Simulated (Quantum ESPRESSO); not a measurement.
# CrTe4Au: parallel and opposed starts

Does CrTe4Au prefer parallel or opposed moments?

Method: PBE with U = 3.5 eV on Cr d (ortho-atomic projectors); plane waves with GBRV 1.5 PBE potentials, no spin-orbit coupling, in Quantum ESPRESSO 7.5.

**1. Starting point**

The structure is monoclinic, space group P2/m (No. 10). Conventional cell: a = 5.608 Å, b = 4.042 Å, c = 7.573 Å, α = 90.00°, β = 91.10°, γ = 90.00°. Cr has 6 Te at 2.75 to 2.77 Å nearest. Te has 2 Au at 2.69 Å and 1 Cr at 2.75 Å nearest. Nearest to Te lie 2 Cr at 2.77 Å and 1 Te at 2.85 Å and 1 Au at 3.32 Å. Nearest to Au lie 6 Te at 2.69 to 3.32 Å. Farther neighbours and most contacts between anions are not listed.

The cell comes from Materials Project 2023-11-01, a database of computed structures, and need not be the stable phase.

**2. Run 1, typed as ferro +**

The signs are those of the starting moments on the seeded atoms, the atoms that are given a moment.

pw.in

```
&CONTROL
  calculation = 'scf'
  prefix = 'pwscf'
  outdir = './tmp'
  pseudo_dir = './pseudo'
  disk_io = 'nowf'
/
&SYSTEM
  ibrav = 0
  celldm(1) = 8
  nat = 6
  ntyp = 3
  ecutwfc = 40
  ecutrho = 280
  nbnd = 36
  occupations = 'smearing'
  smearing = 'fd'
  degauss = 0.00367493
  nspin = 2
  starting_magnetization(1) = 0.2143
  starting_magnetization(2) = 0
  starting_magnetization(3) = 0
/
&ELECTRONS
  conv_thr = 1.2d-08
  electron_maxstep = 150
  mixing_beta = 0.3
/
ATOMIC_SPECIES
Cr     51.9961 cr_pbe_v1.5.uspp.F.UPF
Te    127.6000 te_pbe_v1.uspp.F.UPF
Au    196.9666 au_pbe_v1.uspp.F.UPF
CELL_PARAMETERS alat
   1.3246741965302    0.0000000000000    0.0000000000000
   0.0000000000000    0.9546997505579    0.0000000000000
  -0.0342224332688    0.0000000000000    1.7885509807243
ATOMIC_POSITIONS crystal
Cr      0.0000000000    0.5000000000    0.5000000000
Te      0.7851446900    0.5000000000    0.1699953700
Te      0.7026852700    0.0000000000    0.6160597400
Te      0.2148553100    0.5000000000    0.8300046300
Te      0.2973147300    0.0000000000    0.3839402600
Au      0.0000000000    0.0000000000    0.0000000000
K_POINTS automatic
6 8 4 0 0 0
HUBBARD {ortho-atomic}
U Cr-3d 3.5000
```

On the command line:

```console
OMP_NUM_THREADS=1 mpirun -n 4 pw.x -nk 4 -in pw.in > pw.out
```

Output:

```text
Program PWSCF v.7.5 starts

     Message from routine setup:
     using ibrav=0 with symmetry is DISCOURAGED, use correct ibrav instead

     K-points division:     npool     =       4
     Subspace diagonalization in iterative solution of the eigenvalue problem:

     G-vector sticks info
     --------------------
     sticks:   dense  smooth     PW     G-vecs:    dense   smooth      PW
     Sum        1809    1033    311                91599    39627    6399

     Using Slab Decomposition

     bravais-lattice index     =            0
     lattice parameter (alat)  =       8.0000  a.u.
     unit-cell volume          =    1158.1030 (a.u.)^3
     number of atoms/cell      =            6
     number of atomic types    =            3
     number of electrons       =        49.00
     number of Kohn-Sham states=           36
     kinetic-energy cutoff     =      40.0000  Ry
     charge density cutoff     =     280.0000  Ry
     scf convergence threshold =      1.2E-08
     mixing beta               =       0.3000
     number of iterations used =            8  plain     mixing
     Exchange-correlation= SLA  PW   PBE  PBE
                           (   1   4   3   4   0   0   0)
     Hubbard projectors: ortho-atomic
     Hubbard parameters of DFT+U (Dudarev formulation) in eV:
     U(Cr-3d) =  3.5000

     Internal variables: lda_plus_u =T, lda_plus_u_kind = 0

     Internal variables: orbital_resolved =F, hub_pot_fix =F, apply_U = F

     celldm(1)=   8.000000  celldm(2)=   0.000000  celldm(3)=   0.000000
     celldm(4)=   0.000000  celldm(5)=   0.000000  celldm(6)=   0.000000

     crystal axes: (cart. coord. in units of alat)
               a(1) = (   1.324674   0.000000   0.000000 )
               a(2) = (   0.000000   0.954700   0.000000 )
               a(3) = (  -0.034222   0.000000   1.788551 )

     reciprocal axes: (cart. coord. in units 2 pi/alat)
               b(1) = (  0.754903 -0.000000  0.014444 )
               b(2) = (  0.000000  1.047450 -0.000000 )
               b(3) = (  0.000000  0.000000  0.559112 )

     PseudoPot. # 1 for Cr read from file:
     cr_pbe_v1.5.uspp.F.UPF
     Pseudo is Ultrasoft + core correction, Zval = 14.0
     Generated by new atomic code, or converted to UPF format
     Using radial grid of  857 points,  6 beta functions with:
                l(1) =   0
                l(2) =   0
                l(3) =   1
                l(4) =   1
                l(5) =   2
                l(6) =   2
     Q(r) pseudized with  8 coefficients,  rinner =    0.950   0.950   0.950
                                                       0.950   0.950

     PseudoPot. # 2 for Te read from file:
     te_pbe_v1.uspp.F.UPF
     Pseudo is Ultrasoft + core correction, Zval =  6.0
     Generated by new atomic code, or converted to UPF format
     Using radial grid of  891 points,  5 beta functions with:
                l(1) =   0
                l(2) =   0
                l(3) =   1
                l(4) =   1
                l(5) =   2
     Q(r) pseudized with  6 coefficients,  rinner =    1.800   1.800   1.800
                                                       1.800   1.800

     PseudoPot. # 3 for Au read from file:
     au_pbe_v1.uspp.F.UPF
     Pseudo is Ultrasoft + core correction, Zval = 11.0
     Generated by new atomic code, or converted to UPF format
     Using radial grid of  985 points,  7 beta functions with:
                l(1) =   0
                l(2) =   0
                l(3) =   1
                l(4) =   1
                l(5) =   2
                l(6) =   2
                l(7) =   3
     Q(r) pseudized with  6 coefficients,  rinner =    1.900   1.900   1.900
                                                       1.900   1.900   1.900
                                                       1.900

     atomic species   valence    mass     pseudopotential
     Cr               14.00    51.99610     Cr( 1.00)
     Te                6.00   127.60000     Te( 1.00)
     Au               11.00   196.96660     Au( 1.00)

     Starting magnetic structure
     atomic species   magnetization
     Cr              0.214
     Te              0.000
     Au              0.000

      4 Sym. Ops., with inversion, found

   Cartesian axes

     site n.     atom                  positions (alat units)
         1        Cr     tau(   1) = (  -0.0171112   0.4773499   0.8942755  )
         2        Te     tau(   2) = (   1.0342433   0.4773499   0.3040454  )
         3        Te     tau(   3) = (   0.9097460   0.0000000   1.1018543  )
         4        Te     tau(   4) = (   0.2562085   0.4773499   1.4845056  )
         5        Te     tau(   5) = (   0.3807058   0.0000000   0.6866967  )
         6        Au     tau(   6) = (   0.0000000   0.0000000   0.0000000  )

     number of k points=    70  Fermi-Dirac smearing, width (Ry)=  0.0037
                       cart. coord. in units 2pi/alat
        k(    1) = (   0.0000000   0.0000000   0.0000000), wk =   0.0052083
        k(    2) = (   0.0000000   0.0000000   0.1397780), wk =   0.0104167
        k(    3) = (   0.0000000   0.0000000  -0.2795559), wk =   0.0052083
        k(    4) = (   0.0000000   0.1309312   0.0000000), wk =   0.0104167
        k(    5) = (   0.0000000   0.1309312   0.1397780), wk =   0.0208333
        [... 65 further k-points ...]

     Dense  grid:    91599 G-vectors     FFT dimensions: (  60,  45,  80)

     Smooth grid:    39627 G-vectors     FFT dimensions: (  45,  32,  60)

     Generating pointlists ...
     new r_m :   0.2683 (alat units)  2.1465 (a.u.) for type    1
     new r_m :   0.2624 (alat units)  2.0992 (a.u.) for type    2
     new r_m :   0.2624 (alat units)  2.0992 (a.u.) for type    3

     Initial potential from superposition of free atoms

     starting charge      47.9990, renormalised to      49.0000

     negative rho (up, down):  9.983E-04 6.415E-04

     STARTING HUBBARD OCCUPATIONS:

     =================== HUBBARD OCCUPATIONS ===================
     ------------------------ ATOM    1 ------------------------
     Tr[ns(  1)] (up, down, total) =   3.40000  0.00000  3.40000
     Atomic magnetic moment for atom   1 =   3.40000
     [... lines left out ...]
     Number of occupied Hubbard levels =    3.4000

     Atomic wfc used for Hubbard projectors are orthogonalized

     Starting wfcs are   35 randomized atomic wfcs +    1 random wfcs

     Self-consistent Calculation

     iteration #  1     ecut=    40.00 Ry     beta= 0.30
     Davidson diagonalization with overlap
     ethr =  1.00E-02,  avg # of iterations =  5.4

     =================== HUBBARD OCCUPATIONS ===================
     ------------------------ ATOM    1 ------------------------
     Tr[ns(  1)] (up, down, total) =   4.89378  3.26239  8.15616
     Atomic magnetic moment for atom   1 =   1.63139
     [... lines left out ...]
     Number of occupied Hubbard levels =    8.1562

     negative rho (up, down):  0.000E+00 2.852E-04

     total energy              =    -385.63174841 Ry
     estimated scf accuracy    <      24.51127999 Ry

     total magnetization       =     1.80 Bohr mag/cell
     absolute magnetization    =     2.28 Bohr mag/cell

     iteration #  2     ecut=    40.00 Ry     beta= 0.30
     Davidson diagonalization with overlap
     ethr =  1.00E-02,  avg # of iterations =  3.1

     negative rho (up, down):  0.000E+00 6.735E-04

     total energy              =    -394.74591323 Ry
     estimated scf accuracy    <      46.21113873 Ry

     total magnetization       =     0.14 Bohr mag/cell
     absolute magnetization    =     0.19 Bohr mag/cell

     iteration #  3     ecut=    40.00 Ry     beta= 0.30
     Davidson diagonalization with overlap
     ethr =  1.00E-02,  avg # of iterations =  2.9

     negative rho (up, down):  1.463E-04 8.209E-04

     total energy              =    -396.23846050 Ry
     estimated scf accuracy    <      12.21312258 Ry

     total magnetization       =     0.29 Bohr mag/cell
     absolute magnetization    =     0.58 Bohr mag/cell

     [... further iterations left out ...]

     iteration # 15     ecut=    40.00 Ry     beta= 0.30
     Davidson diagonalization with overlap
     ethr =  1.39E-08,  avg # of iterations =  2.2

     negative rho (up, down):  0.000E+00 3.839E-03

     total energy              =    -396.40150233 Ry
     estimated scf accuracy    <       0.00000080 Ry

     total magnetization       =     3.07 Bohr mag/cell
     absolute magnetization    =     4.63 Bohr mag/cell

     iteration # 16     ecut=    40.00 Ry     beta= 0.30
     Davidson diagonalization with overlap
     ethr =  1.64E-09,  avg # of iterations =  3.6

     negative rho (up, down):  0.000E+00 3.845E-03

     total energy              =    -396.40150288 Ry
     estimated scf accuracy    <       0.00000031 Ry

     total magnetization       =     3.07 Bohr mag/cell
     absolute magnetization    =     4.64 Bohr mag/cell

     iteration # 17     ecut=    40.00 Ry     beta= 0.30
     Davidson diagonalization with overlap
     ethr =  6.40E-10,  avg # of iterations =  2.1

     negative rho (up, down):  0.000E+00 3.846E-03

     total energy              =    -396.40150308 Ry
     estimated scf accuracy    <       0.00000004 Ry

     total magnetization       =     3.07 Bohr mag/cell
     absolute magnetization    =     4.64 Bohr mag/cell

     iteration # 18     ecut=    40.00 Ry     beta= 0.30
     Davidson diagonalization with overlap
     ethr =  7.19E-11,  avg # of iterations =  3.4

     negative rho (up, down):  0.000E+00 3.847E-03

     Magnetic moment per site  (integrated on atomic sphere of radius R)
     atom   1 (R=0.268)  charge= 12.5175  magn=  3.4997
     atom   2 (R=0.262)  charge=  3.0932  magn= -0.0711
     atom   3 (R=0.262)  charge=  3.0971  magn= -0.1414
     atom   4 (R=0.262)  charge=  3.0932  magn= -0.0711
     atom   5 (R=0.262)  charge=  3.0971  magn= -0.1414
     atom   6 (R=0.262)  charge=  8.8616  magn=  0.0029

     End of self-consistent calculation

     =================== HUBBARD OCCUPATIONS ===================
     ------------------------ ATOM    1 ------------------------
     Tr[ns(  1)] (up, down, total) =   4.15787  0.36545  4.52331
     Atomic magnetic moment for atom   1 =   3.79242
     [... lines left out ...]
     Number of occupied Hubbard levels =    4.5233

     Number of k-points >= 100: set verbosity='high' to print the bands.

     the Fermi energy is     7.3784 ev

!    total energy              =    -396.40150309 Ry
     estimated scf accuracy    <       0.00000001 Ry
     smearing contrib. (-TS)   =      -0.00067960 Ry
     internal energy E=F+TS    =    -396.40082349 Ry

     The total energy is F=E-TS. E is the sum of the following terms:
     one-electron contribution =    -164.77253362 Ry
     hartree contribution      =     107.21025757 Ry
     xc contribution           =    -142.59408314 Ry
     ewald contribution        =    -196.35841819 Ry
     Hubbard energy            =       0.11395388 Ry

     total magnetization       =     3.07 Bohr mag/cell
     absolute magnetization    =     4.64 Bohr mag/cell

     convergence has been achieved in  18 iterations

=------------------------------------------------------------------------------=
   JOB DONE.
=------------------------------------------------------------------------------=
```

It took 4.7 min on 4 MPI ranks of Intel Xeon at 2.70GHz, shared host; peak memory 1.6 GiB.

Spin moment in the atom's sphere by atom:

```tsv
atom	spin moment in the atom's sphere (μB)
Cr1	3.50
Te2	-0.07
Te3	-0.14
Te4	-0.07
Te5	-0.14
Au6	0.00
```

This step gave:

| Quantity | Value |
| --- | --- |
| smearing term TS | 0.009246 eV |
| magnetization | 3.072 μB |
| absolute magnetization | 4.639 μB |
| final state | ferromagnetic |

Spin density in the ac plane at fractional y = 0.000, with atoms of Te and Au within 0.2 Å of it.

Ten even steps from '_' (-4.48 × 1e-2 e/Å³) to '@' (0.59 × 1e-2 e/Å³), each cell a mean:
```
%%%%%%%%%%%%%%%%%%%%%%%%%%%%%%%%
##%%@@%%%%%%%%%%%%%%%%%%%%%%%%%%
%%@@@@@@%%%%%%%%%%%%%%%%%%%%%%%%
%%%%%%@@%%%%%%%%%%##%%%%%%@@@@%%
%%%%%%%%%%%%%%%%##**##%%@@@@@@%%
%%%%%%%%%%%%%%##**++**%%@@@@%%%%
%%%%%%%%%%%%%%##++++####%%%%##%%
%%%%%%%%%%%%%%##**##**--++**++##
%%%%##****##%%%%%%%%**++**::--**
%%##++----++%%@@@@@@##++::__--**
%%**::__::++%%@@@@@@**--..::++##
##++..::****%%@@@@%%##**++**##%%
##++--**==--######%%%%####%%%%%%
%%##**##++++##++**##%%%%%%%%%%%%
%%%%%%@@%%##++++**##%%%%%%%%%%%%
%%%%@@@@@@##++**##%%%%%%%%%%%%%%
%%%%@@@@%%######%%%%%%%%%%%%%%%%
%%%%@@%%%%%%%%%%%%%%%%%%@@@@@@%%
%%%%%%%%%%%%%%%%%%%%%%%%%%@@@@%%
##%%%%%%%%%%%%%%%%%%%%%%%%%%%%%%
%%##%%%%%%%%%%%%%%%%%%%%%%%%##%%
```
Columns run along a (5.6 Å), rows up along c (7.6 Å). Atoms in or near the plane, at fractional coordinates: Te at (0.70, 0.62), Te at (0.30, 0.38), Au at (0.00, 0.00).

Valence density in the ac plane at fractional y = 0.000, with atoms of Te and Au within 0.2 Å of it. It is the smooth field of the valence electrons, not physical close to the nuclei.

Ten steps, logarithmic in the rise over the least value, from '_' (0.0 e/Å³) to '@' (4.5 e/Å³), each cell a mean:
```
@@@@##==::..__________..--**%%@@
%%##**==::..__________..::==##%%
**++==--::..________....::--==++
----::::....____..::::::::------
::::............::--======--::::
..............::--==++++++==--::
..............--==++======++==::
::..........::--==++------====--
::::::::::----==++++------++==--
::::--============++======++==--
::--==++++++++++============--::
::==++==----==++====--------::::
::==++==----==++==--::::::......
::--====----==++==::............
::--==++==++++==--::..____......
::::--==++++==--::..............
::::----------::..........::::::
====--::::::....____....::----==
##**++--::..________....::==++##
@@%%**==::..__________..--++##%%
@@@@##++::..__________..--**%%@@
```
Columns run along a (5.6 Å), rows up along c (7.6 Å). Atoms in or near the plane, at fractional coordinates: Te at (0.70, 0.62), Te at (0.30, 0.38), Au at (0.00, 0.00).

(Continued in part 2 of 3.)

[Logs and program files are shortened in this print: banners, set-up blocks, solver, clock and traceback lines can be left out without a mark of their own.]

[Logs are printed without paths, hosts, clocks, repeated set-up lines and the standing remarks that a program may print on its own settings, such as how far it seeks lower states.]

[Hosts, paths, dates, database ids (printed as entryN), source tags and the programs' standing remarks are cut or masked in the printed files.]

[Where a cell is said to come from a database of computed structures, the database is the Materials Project.]
